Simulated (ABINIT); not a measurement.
A series of runs on Mg2Si (Fm-3m).

```cif
data_structure
_symmetry_space_group_name_H-M 'P 1'
_symmetry_Int_Tables_number 1
_cell_length_a 4.4901
_cell_length_b 4.4901
_cell_length_c 4.4901
_cell_angle_alpha 60.000
_cell_angle_beta 60.000
_cell_angle_gamma 60.000
_cell_volume 64.01
loop_
_atom_site_label
_atom_site_type_symbol
_atom_site_fract_x
_atom_site_fract_y
_atom_site_fract_z
_atom_site_occupancy
Mg1 Mg 0.25000 0.25000 0.25000 1
Mg2 Mg 0.75000 0.75000 0.75000 1
Si3 Si 0.00000 0.00000 0.00000 1
```

The cell and positions come from the Crystallography Open Database and are kept as given unless a step says otherwise.

One G0W0 run on LDA (4×4×4 mesh, 232 bands, screening to 179.6 eV, Godby-Needs plasmon pole) corrected all points of the mesh. The rows give the lowest empty level at some of them and its correction, each set counted from its own valence top. Program: ABINIT 10.8.3.

| k point | LDA level (eV) | correction (eV) |
| --- | --- | --- |
| (0.500, 0.500, 0.000) | 0.1581 | 0.548 |
| (0.500, 0.250, 0.000) | 0.9247 | 0.671 |
| (0.250, 0.250, 0.000) | 1.116 | 0.800 |
| (-0.250, 0.250, 0.000) | 1.726 | 0.705 |
| (-0.250, 0.500, 0.250) | 2.646 | 0.441 |

Q: Fit the values against the LDA level by a straight line and predict the withheld point, (0.250, 0.000, 0.000) (LDA level = 1.532). How good is the prediction?

Least squares: the means are x = 1.314 and y = 0.633 eV; Σ(x − x̄)(y − ȳ) = -0.1754 and Σ(x − x̄)² = 3.47, so the slope is -0.05055.

correction: 0.699 −0.0506 x eV, with an r.m.s. residual of 0.118 eV. It predicts 0.622 eV; the run gave 0.718 eV, a miss of +0.096 eV, 27 % of the range of the series. The form is too simple for this series.

A rigid shift has slope zero. Here the lowest empty band is squeezed by 5.1 %, and over these points the correction spans 0.36 eV. The scatter about the line shows that the correction follows the character of each state, not its energy alone.

Limits: not at the basis limit; mesh may overstate the screening; coarse k mesh.

Measured cost of this study's runs, whether or not they are used above (ABINIT, LDA, Mg2Si, 3 atoms, cutoff 38 Ha), all on 4 MPI ranks of Arm Neoverse V1, shared host:

| run | k-mesh | bands | screening cutoff | frequencies | wall time |
| --- | --- | --- | --- | --- | --- |
| SCF | 6×6×6 | – | – | – | 11 s |
| states at fixed density | 4×4×4 | 240 | – | – | 2.4 min |
| screening | 4×4×4 | 232 | 6.6 Ha | plasmon pole | 2.1 min |
| G0W0 self-energy | 4×4×4 | 232 | 6.6 Ha | plasmon pole | 6.9 min |

Each time is that of one step. Some steps read the files of earlier runs, which need not all be listed here.

[Paths, hosts, dates, memory and timing lines, banners, echoed tables and standing remarks are left out of the program output.]

[Logs are printed without paths, hosts, clocks, repeated set-up lines and the standing remarks that a program may print on its own settings, such as how far it seeks lower states.]

[Runs of the session that timed out or met a known fault of the program may be left out.]

[Hosts, paths, dates, database ids (printed as entryN), source tags and the programs' standing remarks are cut or masked in the printed files.]

[G0W0 gaps are taken among the corrected bands and points alone; a level outside them can change the order at an edge.]

[Where the unnamed code stands beside ABINIT at settings called matched, ABINIT's density can come from a denser mesh and the files from another edition; pairs whose starting gaps differed by over 0.03 eV were left out, so agreement reads better than it is.]
